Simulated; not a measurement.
**C (Fd-3m):V_C-V_C, thermodynamic levels from a 128-atom cell**

Wanted: the transition levels of a complex in C (Fd-3m), from a cell of 128 host atoms with 2 C taken out.

Method: place-levels on PBEsol runs: charge-transition levels and formation energies with image-charge correction and potential alignment at the atomic sites; PAW set soft_1.

Experimental background.

For C, diamond (bulk crystal), “Fermi level pinning by defects can explain the large reported carbon 1s binding energy variations in diamond” (2019, arxiv:1902.02958) quotes earlier work: band gap (band gap, experimental literature value) 5.5 eV [literature value quoted in passing in the introduction; temperature not stated].

## 1. Starting point

The cell holds 126 atoms: 126 C. Its edges and angles: a = 10.052 Å, b = 10.052 Å, c = 10.052 Å, α = 60.0°, β = 60.0°, γ = 60.0°. It derives from C (space group Fd-3m). Nearest the centre at fractional (0.406, 0.531, 0.531): C54 at 1.94 Å, C53 at 1.94 Å, C84 at 1.94 Å, C83 at 1.94 Å, C77 at 1.94 Å, C60 at 1.94 Å, C76 at 2.63 Å, C55 at 2.63 Å.

Known beforehand: the electronic dielectric constant, 5.87, and the static one, 5.87, from a response run on this crystal (DFPT, PBEsol) at that run's own cell.

The cell's shortest repeat is 10.1 Å.

## 2. What was run first

A transition level is the Fermi level at which two charge states cost the same, so each charge needs its own total energy, at its own relaxed structure.

Random displacements of about 0.05 Å break the site symmetry at the start, so that the relaxation can reach a distorted minimum if there is one. Forces are taken at one point at (¼, ¼, ¼). The cell holds 2 electrons more than the neutral one, with a uniform background that keeps it neutral on the whole.

The sampling was tested on the host first: at the k-points planned (1x1x1 shifted 0.25 0.25 0.25) its energy lies 0.034 eV an atom from the dense-mesh value, so the final energies take a denser sampling.

One state's input; the others differ in charge, spin, start and seed, and in occupations where the table says so.

The input, qm2.relax/input.yaml:

```yaml
crystal:
  lattice:
    - [0.0, 7.10752372, 7.10752372]
    - [7.10752372, 0.0, 7.10752372]
    - [7.10752372, 7.10752372, 0.0]
  atoms:
    - { symbol: C, position: [0.0, 0.0, 0.0] }
    - { symbol: C, position: [0.0625, 0.0625, 0.0625] }
[... 43 atom lines left out ...]
    - { symbol: C, position: [0.3125, 0.3125, 0.5625] }
[... 1 atom line left out ...]
    - { symbol: C, position: [0.3125, 0.3125, 0.8125] }
[... 3 atom lines left out ...]
    - { symbol: C, position: [0.3125, 0.5625, 0.3125] }
    - { symbol: C, position: [0.25, 0.5, 0.5] }
    - { symbol: C, position: [0.25, 0.5, 0.75] }
    - { symbol: C, position: [0.3125, 0.5625, 0.8125] }
[... 3 atom lines left out ...]
    - { symbol: C, position: [0.3125, 0.8125, 0.3125] }
    - { symbol: C, position: [0.25, 0.75, 0.5] }
    - { symbol: C, position: [0.3125, 0.8125, 0.5625] }
[... 14 atom lines left out ...]
    - { symbol: C, position: [0.5, 0.25, 0.5] }
    - { symbol: C, position: [0.5625, 0.3125, 0.5625] }
    - { symbol: C, position: [0.5, 0.25, 0.75] }
    - { symbol: C, position: [0.5625, 0.3125, 0.8125] }
[... 2 atom lines left out ...]
    - { symbol: C, position: [0.5, 0.5, 0.25] }
    - { symbol: C, position: [0.5625, 0.5625, 0.3125] }
    - { symbol: C, position: [0.5625, 0.5625, 0.5625] }
    - { symbol: C, position: [0.5, 0.5, 0.75] }
[... 3 atom lines left out ...]
    - { symbol: C, position: [0.5, 0.75, 0.25] }
    - { symbol: C, position: [0.5625, 0.8125, 0.3125] }
    - { symbol: C, position: [0.5, 0.75, 0.5] }
[... 34 atom lines left out ...]
    - { symbol: C, position: [0.8125, 0.8125, 0.8125] }
  host:
    repeats: [4, 4, 4]
    atoms:
      - { symbol: C, position: [0.0, 0.0, 0.0] }
      - { symbol: C, position: [0.25, 0.25, 0.25] }
total_charge: -2
basis:
  ecutwfc: 420
  xc_grid: 2
hamiltonian:
  xc: pbesol
  pseudopotentials: { kind: paw, paw: { folder: soft_1 }, xc_functional: pbe }
kpoints:
  mp_grid: { grid: [1, 1, 1], shift: [0.25, 0.25, 0.25] }
scf:
  occupations: { method: fixed }
  max_iter: 100
output:
  forces: true
  charged_corrections:
    epsilon: 5.87
    static_epsilon: 5.87
    defect_position: [0.40625, 0.53125, 0.53125]
relax:
  f_tol: 0.02
  max_steps: 80
  random_displacement: { amplitude: 0.05, seed: 6577 }
checkpoint:
  write: "../qm2.relax.run"
  compress: false
  write_wavefunctions: true
  write_every: 100000
```

Run with:

```
$ dft run input.yaml --threads 4 --pin off --max-ram 15073MiB --backend cpu --events-out ev --progress --plain --runs-dir out
```

Defect states can disperse in a cell of this size, so the energy is taken again at a 2×2×2 shifted mesh, on the relaxed structure.

The run of this state that the levels use, under PBEsol:

The input, qm2.point/input.yaml:

```yaml
crystal:
  checkpoint: "../qm2.relax.run"
  host: checkpoint
total_charge: -2
basis:
  ecutwfc: 420
  xc_grid: 2
hamiltonian:
  xc: pbesol
  pseudopotentials: { kind: paw, paw: { folder: soft_1 }, xc_functional: pbe }
kpoints:
  mp_grid: { grid: [2, 2, 2], shift: [0.5, 0.5, 0.5] }
scf:
  occupations: { method: fermi_dirac, width: 0.01 }
  max_iter: 100
output:
  forces: true
  eigenvalues: true
  charged_corrections:
    epsilon: 5.87
    static_epsilon: 5.87
    defect_position: [0.40625, 0.53125, 0.53125]
  eigenstates: { localisation: true }
  populations: true
checkpoint:
  read: "../qm2.relax.run"
  write: "../qm2.point.run"
  compress: false
  write_wavefunctions: false
  write_every: 100000
```

Relaxations under PBEsol at one point at (¼, ¼, ¼); times on 4 threads of Arm Neoverse V2, shared host:

| charge | moment (μB) | occupations | outcome | steps | largest displacement against the far atoms (Å) | time |
| --- | --- | --- | --- | --- | --- | --- |
| −2 | 0 | fixed | converged | 5 | 0.08 | 68 s |
| −2 | 2 | fixed | converged | 8 | 0.10 | 6.9 min |
| −1 | 1 | fixed | converged | 7 | 0.10 | 4.2 min |
| 0 | 0 | fixed | converged | 14 | 0.11 | 3.6 min |
| 0 | 2 | fixed | converged | 6 | 0.09 | 3.3 min |
| +1 | 1 | fixed | converged | 6 | 0.12 | 3.7 min |
| +2 | 0 | fixed | converged | 7 | 0.12 | 76 s |
| +2 | 2 | fixed | converged | 7 | 0.12 | 4.1 min |

Single points under PBEsol at a 2×2×2 shifted mesh; times on 4 threads of Arm Neoverse V2, shared host:

| charge | moment (μB) | occupations | outcome | time |
| --- | --- | --- | --- | --- |
| −2 | 0 | fermi-dirac | converged | 1.7 min |
| −2 | 2 | fermi-dirac | converged | 30 min |
| −1 | 1 | fermi-dirac | converged | 4.3 min |
| 0 | 0 | fermi-dirac | converged | 1.7 min |
| 0 | 2 | fermi-dirac | converged | 3.9 min |
| +1 | 1 | fermi-dirac | converged | 4 min |
| +2 | 0 | fermi-dirac | converged | 87 s |
| +2 | 2 | fermi-dirac | converged | 3.7 min |

Distances (Å) from the ideal centre to the nearest atoms after relaxation with PBEsol:

| charge | moment (μB) | 1. | 2. | 3. | 4. | 5. | 6. |
| --- | --- | --- | --- | --- | --- | --- | --- |
| −2 | 0 | C 1.99 | C 1.99 | C 2.00 | C 2.00 | C 2.00 | C 2.01 |
| −2 | 2 | C 1.99 | C 1.99 | C 2.00 | C 2.00 | C 2.03 | C 2.03 |
| −1 | 1 | C 2.00 | C 2.00 | C 2.00 | C 2.01 | C 2.02 | C 2.03 |
| 0 | 0 | C 1.99 | C 2.00 | C 2.02 | C 2.03 | C 2.03 | C 2.03 |
| 0 | 2 | C 2.02 | C 2.02 | C 2.02 | C 2.02 | C 2.02 | C 2.03 |
| +1 | 1 | C 2.02 | C 2.03 | C 2.03 | C 2.03 | C 2.05 | C 2.05 |
| +2 | 0 | C 2.05 | C 2.05 | C 2.05 | C 2.05 | C 2.05 | C 2.06 |
| +2 | 2 | C 2.03 | C 2.03 | C 2.03 | C 2.03 | C 2.04 | C 2.05 |

## 3. Placing the levels, PBEsol

A charged cell interacts with its images and the background, and its potential has another zero than the host's. place-levels removes the first by a point-charge model, screened by the static dielectric constant since the ions have relaxed around the charge, and the second by comparing potentials at atoms far from the defect.

The host is a run of the defect-free crystal in the same cutoffs, grids and k-points, so that basis and sampling errors cancel in part in the differences. The host is run in a cell of 2 atoms on a matching mesh. Its band edges are searched through the zone by a band path, so the gap is smaller than, or equal to, that on the mesh. Chemical potentials are energies per atom of C (diamond), run with the same functional and cutoff. Carbon is taken as diamond, which semilocal functionals can put about 0.1 eV an atom over graphite.

The input, levels.point.yaml:

```yaml
host:
  run: host.point.run
states: [qm2.point.run, qm2_M2.point.run, qm1_M1.point.run, q0.point.run, q0_M2.point.run, qp1_M1.point.run, qp2.point.run, qp2_M2.point.run]
geometry_from:
  qm2.point.run: qm2.relax.run
  qm2_M2.point.run: qm2_M2.relax.run
  qm1_M1.point.run: qm1_M1.relax.run
  q0.point.run: q0.relax.run
  q0_M2.point.run: q0_M2.relax.run
  qp1_M1.point.run: qp1_M1.relax.run
  qp2.point.run: qp2.relax.run
  qp2_M2.point.run: qp2_M2.relax.run
  host.point.run: host.relax.run
chemical_potentials:
  C:
    energy: -246.668769
    dataset: "<sha256 of the dataset>"
epsilon: 5.87
static_epsilon: 5.87
vertical:
  - { from: qm2.point.run, to: qm2.point_neutral.run }
  - { from: qm2_M2.point.run, to: qm2_M2.point_neutral.run }
  - { from: qm1_M1.point.run, to: qm1_M1.point_neutral.run }
  - { from: qp1_M1.point.run, to: qp1_M1.point_neutral.run }
  - { from: qp2.point.run, to: qp2.point_neutral.run }
  - { from: qp2_M2.point.run, to: qp2_M2.point_neutral.run }
```

Run with:

```
$ dft place-levels levels.point.yaml -- --threads 4 --pin off --max-ram 15073MiB
```

Numbers of over 12 decimals in the logs are rounded to 6 here.

The program printed:

```text
[... repeated set-up lines and file paths are left out, and long positions are rounded to six places ...]
(+2/+1) 0.000 eV above the valence edge (-0.273 eV without the band-filling correction), 4.020 eV under the conduction edge
(+1/0) 0.679 eV above the valence edge, 3.341 eV under the conduction edge
(0/-1) 1.831 eV above the valence edge, 2.189 eV under the conduction edge
(-1/-2) 2.983 eV above the valence edge, 1.037 eV under the conduction edge
formation energy of charge +2: +8.666 eV with the Fermi level at the valence edge
formation energy of charge +1: +8.666 eV with the Fermi level at the valence edge
formation energy of charge 0: +9.346 eV with the Fermi level at the valence edge
formation energy of charge -1: +11.176 eV with the Fermi level at the valence edge
formation energy of charge -2: +14.159 eV with the Fermi level at the valence edge
vertical -2 to 0: no energy, since no alignment is typed
  the change from vertical[0].from (qm2.point.run) to vertical[0].to (qm2.point_neutral.run): by its potential at epsilon 5.87 it stands at 0.406 0.531 0.531, with an rms radius of about 2.5 Å (1.5 1.4 1.4 Å across the planes of the cell's vectors); [...]
vertical -2 to 0: no energy, since no alignment is typed
  the change from vertical[1].from (qm2_M2.point.run) to vertical[1].to (qm2_M2.point_neutral.run): by its potential at epsilon 5.87 it stands at 0.410 0.531 0.531, with an rms radius of about 2.5 Å (1.6 1.4 1.4 Å across the planes of the cell's vectors); [...]
vertical -1 to 0: no energy, since no alignment is typed
  the change from vertical[2].from (qm1_M1.point.run) to vertical[2].to (qm1_M1.point_neutral.run): by its potential at epsilon 5.87 it stands at 0.450 0.524 0.524, with an rms radius of about 2.5 Å (1.6 1.4 1.4 Å across the planes of the cell's vectors); [...]
vertical +1 to 0: no energy, since no alignment is typed
  the change from vertical[3].from (qp1_M1.point.run) to vertical[3].to (qp1_M1.point_neutral.run): by its potential at epsilon 5.87 it stands at 0.407 0.531 0.531, with an rms radius of about 2.6 Å (1.6 1.5 1.5 Å across the planes of the cell's vectors); [...]
vertical +2 to 0: no energy, since no alignment is typed
  the change from vertical[4].from (qp2.point.run) to vertical[4].to (qp2.point_neutral.run): by its potential at epsilon 5.87 it stands at 0.406 0.532 0.531, with an rms radius of about 2.7 Å (1.6 1.5 1.5 Å across the planes of the cell's vectors); [...]
vertical +2 to 0: no energy, since no alignment is typed
  the change from vertical[5].from (qp2_M2.point.run) to vertical[5].to (qp2_M2.point_neutral.run): by its potential at epsilon 5.87 it stands at 0.406 0.531 0.531, with an rms radius of about 3.4 Å (2.0 1.9 1.9 Å across the planes of the cell's vectors); [...]
  edges by pbesol, gap 4.020 eV; the host is sampled to repeats of 20.10 Å
  the defect's cells are sampled to repeats of 20.10 Å, like sampling
  charge +2: -31098.3926 eV with its correction of +0.581 eV, at epsilon 5.87, aligned at sites: -0.5006 eV, mean over 42 atomic sites at or beyond 5.03 Å from the defect at [0.4063, 0.5313, 0.5313], with +0.000000 for the charge's moments and without [...]
  charge +1: -31085.1321 eV with its correction of -0.035 eV, at epsilon 5.87, aligned at sites: -0.4306 eV, mean over 42 atomic sites at or beyond 5.03 Å from the defect at [0.4063, 0.5313, 0.5313], with +0.000000 for the charge's moments and without [...]
  charge 0: +0.000 eV for its dipole among its images, +0.000 omitted
  states[4] (q0_M2.point.run): levels filled in part (TS 0.005 eV): its energy is of no whole electron's
  charge -1: -31055.5543 eV with its correction of +0.711 eV, at epsilon 5.87, aligned at sites: -0.3151 eV, mean over 42 atomic sites at or beyond 5.03 Å from the defect at [0.4063, 0.5313, 0.5313], with -0.000183 for the charge's moments and without [...]
  charge -2: -31039.0376 eV with its correction of +2.123 eV, at epsilon 5.87, aligned at sites: -0.2701 eV, mean over 42 atomic sites at or beyond 5.03 Å from the defect at [0.4063, 0.5313, 0.5313], with +0.000000 for the charge's moments and without [...]
  states[0] (qm2.point.run): levels filled in part (TS 0.001 eV): its energy is of no whole electron's
  charge +2: states[7] (qp2_M2.point.run) stands 0.960 eV higher, with a moment of 2.00 μB against 0.00
  states[7] (qp2_M2.point.run): levels filled in part (TS 0.001 eV): its energy is of no whole electron's
  charge 0: states[3] (q0.point.run) stands 0.139 eV higher, with a moment of 0.00 μB against 2.00
  states[3] (q0.point.run): levels filled in part (TS 0.007 eV): its energy is of no whole electron's
  charge -2: states[1] (qm2_M2.point.run) stands 0.113 eV higher, with a moment of 2.00 μB against 0.00
  states[1] (qm2_M2.point.run): levels filled in part (TS 0.002 eV): its energy is of no whole electron's
  of states[6] (qp2.point.run): it parts from the run at its places by a charge that spreads by about 1.6 Å along one vector (1.4 Å or more is wide), by its potential at epsilon 5.87, taken for that of held ions (one typed too small widens it), where the cell [...]
  of states[5] (qp1_M1.point.run): it parts from the run at its places by a charge that spreads by about 1.6 Å along one vector (1.4 Å or more is wide), by its potential at epsilon 5.87, taken for that of held ions (one typed too small widens it), where the [...]
  of states[2] (qm1_M1.point.run): it parts from the run at its places by a charge that spreads by about 1.6 Å along one vector (1.4 Å or more is wide), by its potential at epsilon 5.87, taken for that of held ions (one typed too small widens it), where the [...]
  of states[0] (qm2.point.run): it parts from the run at its places by a charge that spreads by about 1.5 Å along one vector (1.4 Å or more is wide), by its potential at epsilon 5.87, taken for that of held ions (one typed too small widens it), where the cell [...]
  of states[7] (qp2_M2.point.run): it parts from the run at its places by a charge that spreads by about 2 Å along one vector (1.4 Å or more is wide), by its potential at epsilon 5.87, taken for that of held ions (one typed too small widens it), where the [...]
  of states[1] (qm2_M2.point.run): it parts from the run at its places by a charge that spreads by about 1.6 Å along one vector (1.4 Å or more is wide), by its potential at epsilon 5.87, taken for that of held ions (one typed too small widens it), where the [...]
  vertical[0].from (qm2.point.run): levels filled in part (TS 0.001 eV): its energy is of no whole electron's
  of vertical[0].from (qm2.point.run): it parts from the run at its places by a charge that spreads by about 1.5 Å along one vector (1.4 Å or more is wide), by its potential at epsilon 5.87, taken for that of held ions (one typed too small widens it), where [...]
  vertical[0].to (qm2.point_neutral.run): levels filled in part (TS 0.011 eV): its energy is of no whole electron's
  vertical[1].from (qm2_M2.point.run): levels filled in part (TS 0.002 eV): its energy is of no whole electron's
  of vertical[1].from (qm2_M2.point.run): it parts from the run at its places by a charge that spreads by about 1.6 Å along one vector (1.4 Å or more is wide), by its potential at epsilon 5.87, taken for that of held ions (one typed too small widens it), [...]
  vertical[1].to (qm2_M2.point_neutral.run): levels filled in part (TS 0.011 eV): its energy is of no whole electron's
  of vertical[2].from (qm1_M1.point.run): its moments are held at its close (magnetization.spin_locking), by a field of 0.043 eV a Bohr magneton, and its energy and levels are of the state that this holds: a run that lets them go can end lower; [...]
  vertical[2].to (qm1_M1.point_neutral.run): levels filled in part (TS 0.009 eV): its energy is of no whole electron's
  of vertical[3].from (qp1_M1.point.run): it parts from the run at its places by a charge that spreads by about 1.6 Å along one vector (1.4 Å or more is wide), by its potential at epsilon 5.87, taken for that of held ions (one typed too small widens it), [...]
  vertical[3].to (qp1_M1.point_neutral.run): levels filled in part (TS 0.009 eV): its energy is of no whole electron's
  of vertical[4].from (qp2.point.run): it parts from the run at its places by a charge that spreads by about 1.6 Å along one vector (1.4 Å or more is wide), by its potential at epsilon 5.87, taken for that of held ions (one typed too small widens it), where [...]
  vertical[4].to (qp2.point_neutral.run): levels filled in part (TS 0.011 eV): its energy is of no whole electron's
  vertical[5].from (qp2_M2.point.run): levels filled in part (TS 0.001 eV): its energy is of no whole electron's
  of vertical[5].from (qp2_M2.point.run): its moments are held at its close (magnetization.spin_locking), by a field of 0.567 eV a Bohr magneton, and its energy and levels are of the state that this holds: a run that lets them go can end lower; [...]
  vertical[5].to (qp2_M2.point_neutral.run): levels filled in part (TS 0.009 eV): its energy is of no whole electron's
```

Run time: 1.1 s. Hardware: 4 threads of Arm Neoverse V2, shared host.

(Part 1 of 2 ends here.)

[Logs are printed without paths, hosts, clocks, repeated set-up lines and the standing remarks that a program may print on its own settings, such as how far it seeks lower states.]

[Hosts, paths, dates, database ids (printed as entryN), source tags and the programs' standing remarks are cut or masked in the printed files.]

[Where a table of states has a column of steps, it counts the stored structures, which are thinned; the runs took as many ionic steps or more.]

[A defect's name tells the site on which it was built; relaxed atoms can leave that site.]

[For some hosts the program warned that the k-mesh of the response run may be too coarse for force constants and the static dielectric constant; such warnings are not shown here.]
